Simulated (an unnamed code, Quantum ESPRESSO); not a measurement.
# Ta (Im-3m): electron–phonon coupling with Quantum ESPRESSO, part 3 of 5

Each step names its level of theory.

So far, highest frequency, solved or plainly interpolated (cm⁻¹): step 4 (second program, linear response: Fermi–Dirac smearing of …) 141. The relaxed cell has a = 3.316 Å (conventional setting).

**5. Matrix elements on the k mesh: PseudoDojo files, cutoff 789.13 eV, Fermi–Dirac smearing of 0.1 eV**

The exported deformation potentials allow the same Gaussian double-delta sums that other programs print.

This step: DFT PBE, scalar-relativistic, plane waves, PseudoDojo norm-conserving pseudopotentials (unnamed code).

input.yaml

```yaml
crystal:
  lattice:
    - [-1.6578710215, 1.6578710215, 1.6578710215]
    - [1.6578710215, -1.6578710215, 1.6578710215]
    - [1.6578710215, 1.6578710215, -1.6578710215]
  atoms:
    - { symbol: Ta, position: [0.0, 0.0, 0.0] }
kpoints:
  mp_grid: { grid: [10, 10, 10] }
hamiltonian:
  xc: pbe
  pseudopotentials: { kind: nc, accuracy: standard }
scf:
  occupations: { method: fermi_dirac, width: 0.1 }
  n_extra_bands: 10
output:
  eigenvalues: true
basis:
  ecutwfc: 789.13
phonons:
  method: dfpt
  qmesh: [2, 2, 2]
  temperatures: { t_max: 1000, t_step: 50 }
  qpath:
    path:
      - [[0.0, 0.0, 0.0], [0.5, -0.5, 0.5], [0.0, 0.0, 0.5], [0.0, 0.0, 0.0], [0.25, 0.25, 0.25], [0.5, -0.5, 0.5]]
      - [[0.25, 0.25, 0.25], [0.0, 0.0, 0.5]]
    npoints: 10
  electron_phonon_deformation_potentials: { window_half_width: 2.5 }
```

Started as:

```console
dft run input.yaml --threads 4 --pin off --max-ram 8192MiB --backend cpu --events-out ev --progress --plain --runs-dir out
```

Numbers of over 12 decimals in the logs are rounded to 6 here.

The log of the run:

```text
Warning: basis.ecutwfc = 789.13 eV is below the records' recommended 789.130201 eV, and the density's cutoff is lower with it unless basis.ecutrho_ratio is high enough to keep the records' density cutoff: compare with a run at a higher cutoff
[...]
Crystal: 1 atoms, lattice volume = 18.227 Å³
Basis set: ecut = 789.13 eV, 935 PW (Γ), exchange–correlation on 54×54×54 points (8 copies of the dense FFT grid, shifted against one another)
Bands: 17, of which v1, the nominal top of the filled ones, is band 7 counted from 1 (6 counted from 0)
Symmetry: 48 space group operations
k-points: 47 of 1000
[...]
SCF iter   1: F=—  HF=-1771.701382 eV  |F-HF|=—  |Δ(HF+E_count)|=         —  Δρ=4.21e-2  dr2=3.47e-1  ethr=3.10e-3  ⟨swp⟩=6.0  Hψ=4978  notcnv=0  defer=1
[...]
SCF iter   9: F=-1771.578273 eV  HF=-1771.578273 eV  |F-HF|=0.00e0  |Δ(HF+E_count)|=  1.50e-11  Δρ=9.97e-8  dr2=3.67e-13  ethr=1.00e-12  ⟨swp⟩=12.0  Hψ=4511  notcnv=0
SCF 1 converged in 9 iterations: F = -1771.578273 eV  dr2 = 3.67e-13
NSCF: frozen V_eff on 47 k-points
WARN: eigensolver did not converge in 9 slots of this pass, the one above among them; of largest residual over every band (k=24): 1 band(s) unlocked (lowest unlocked band 16, counted from 0; max residual 4.68e-4 eV among the unlocked bands, 4.68e-4 eV over every band); of lowest unlocked band (k=5): band 16
[...]
DFPT response loops at q = (0, 0, 0) (fractional): preconditioner auto → Kerker (q_TF=auto, 2.579 Å⁻¹) (partly filled bands, converged f_vac=0.000); β = 1.00, the filter's whole step (`scf.mixing.beta` (0.50) is not read by the response loops under this deck's `scf.mixing.preconditioner`; to damp them name `kerker` or `kerker_dos`, under which they read `scf.mixing.beta`, and type it under 1.00, their step now; both keys bind the ground state too); Anderson in place of MSR1; while a model of the screening serves, it and β = 1 on shorter waves in the place of filter and β
[...]
SCF converged after 9 iterations
Free energy (F): -1771.578273 eV
[...]
Internal energy: -1771.536331 eV  (E = F + TS)
E sigma→0 (E₀):  -1771.557302 eV
Entropy (-TS):   -0.041942 eV (-41.942 meV/atom)
Fermi energy:    18.214626 eV
[...]
--- Band table (eV; the first three rows and the last of 47) ---
  k-point 0: bands = [... 3 lower, -14.9155, 10.3400, 18.9316, 18.9316, 18.9316, 22.1672, 22.1672, 32.7549, ... 6 higher]
  k-point 1: bands = [... 3 lower, -14.9161, 10.7720, 18.6568, 18.8314, 19.3598, 21.7724, 22.1711, 33.1199, ... 6 higher]
  k-point 2: bands = [... 3 lower, -14.9176, 11.9159, 18.0175, 18.3727, 20.6007, 21.4763, 22.2479, 33.4525, ... 6 higher]
  k-point 46: bands = [... 3 lower, -15.7036, 14.4750, 14.4750, 24.9378, 24.9378, 24.9378, 26.6825, 26.6825, ... 6 higher]
--- Phonons (Γ-DFPT): 1 representative perturbation + reference (Σ response iterations 2) ---
  ASR residual: 1.416e-4 → 0.000e0 eV/Å²; symmetrization residual: 8.132e-20 eV/Å²
  ASR residual per site (eV/Å²): 1.42e-4
  Γ frequencies (cm⁻¹): 0.00 0.00 0.00
--- Phonons (arbitrary-q DFPT): 3 irreducible q on the 2×2×2 mesh ---
  q = [0.0000, 0.0000, 0.0000] (star 1, of the zone-centre solve; hermiticity 1.43e-24, symmetrization 9.57e-16): -0.00 -0.00 -0.00
  q = [0.0000, 0.0000, -0.5000] (star 6, 2 solved perturbations in 342 linear systems a pass and spin channel, the states on 171 of 1000 k-point pairs; hermiticity 2.50e-14, symmetrization 9.68e-14): 84.52 131.28 146.49
  q = [-0.5000, -0.5000, -0.5000] (star 1, 1 solved perturbation in 88 linear systems a pass and spin channel, the states on 47 of 1000 k-point pairs; hermiticity 1.33e-14, symmetrization 1.28e-13): 157.01 157.01 157.01
  sum rule: each row above includes the acoustic sum rule's correction from the zone centre's row sums; it moved no ω² by more than (0.46 cm⁻¹)²
  mesh force constants: q→R imaginary residual 0.00e0; ASR residual 1.416e-4 → 0.000e0 eV/Å²; symmetrization residual 5.329e-15 eV/Å²
  interpolated dispersion: 62 rows × 3 modes
  density of states and harmonic sums: on the 26×26×26 q-mesh, interpolated from the force constants of a 2×2×2 supercell (no non-analytic term)
  largest difference from the sums on the solved wave vectors: F 7.64e-2 eV, S 1.09e-4 and C_V 3.23e-5 eV/K
  zero-point energy: 0.021842 eV/cell   skipped modes (ω ≤ 0): 3   left out of the sums: 5.69e-5 of the cell's modes: C_V's classical limit lies that fraction below 3 k_B per atom; for a crystal, a wire or a layer, F and S can be off by more, and a phonons.interpolated_qmesh denser along its periods is the remedy for the sampling
Electron–phonon deformation potentials of 2 wavevectors written to <dir>
```

Run time: 6.4 s. Hardware: 4 threads of Arm Neoverse V2, shared host; peak memory 1.1 GiB; 21 s of CPU time.

Reading the cycles: dr2 is the Hartree energy of the density residual (eV), the measure of convergence; HF is the Harris–Foulkes estimate of the energy, which meets the free energy F at convergence.

Numbers from this step:

| Quantity | Value |
| --- | --- |
| zero point energy | 0.02184 eV/cell |
| share of imaginary modes in the plain interpolation between solved wavevectors | 0 |
| highest frequency, solved or plainly interpolated | 157.0 cm⁻¹ |
| Debye temperature (second moment) | 224 K |

Allen's double-delta sum on the run's k mesh, delta = exp(-(x/sigma)^2)/(sigma sqrt(pi)); at the zone centre the sum is no linewidth. Double-delta sums:

```tsv
q1	q2	q3	star	mode	omega (meV)	lambda_q, sigma 0.05 eV	lambda_q, sigma 0.1 eV	lambda_q, sigma 0.2 eV	lambda_q, sigma 0.3 eV	lambda_q, sigma 0.4 eV	half width at sigma 0.2 (meV)	<D²> at sigma 0.2 ((eV/Å)²)	nesting at sigma 0.2 (1/eV²)
0	0	-0.5	6	1	10.48	9.10e-5	0.04468	0.216	0.3563	0.3931	0.04399	1.517	0.3996
0	0	-0.5	6	2	16.28	0.6655	0.733	0.7285	0.7134	0.6321	0.358	12.34	0.3996
0	0	-0.5	6	3	18.16	4.40e-5	0.02191	0.08098	0.1057	0.108	0.04955	1.709	0.3996
-0.5	-0.5	-0.5	1	1	19.47	0.005147	0.05625	0.1411	0.179	0.1854	0.09919	3.036	0.4501
-0.5	-0.5	-0.5	1	2	19.47	0.005147	0.05625	0.1411	0.179	0.1854	0.09919	3.036	0.4501
-0.5	-0.5	-0.5	1	3	19.47	0.005147	0.05625	0.1411	0.179	0.1854	0.09919	3.036	0.4501
```

Mean over the q mesh without its centre; few wavevectors enter, so none of the widths can be taken as converged. The coupling constant λ, lambda by Gaussian width:

```tsv
Gaussian width (eV)	coupling constant λ, lambda
0.050	0.573
0.100	0.710
0.200	0.939
0.300	1.08
0.400	1.05
```

Among the solved wavevectors the lowest mode, translations apart, is 84.5 cm⁻¹, so these are real on this k mesh.

(Continued in part 4 of 5.)

[Logs are printed without paths, hosts, clocks, repeated set-up lines and the standing remarks that a program may print on its own settings, such as how far it seeks lower states.]

[Hosts, paths, dates, database ids (printed as entryN), source tags and the programs' standing remarks are cut or masked in the printed files.]

[This study's Quantum ESPRESSO runs used version 7.5.]
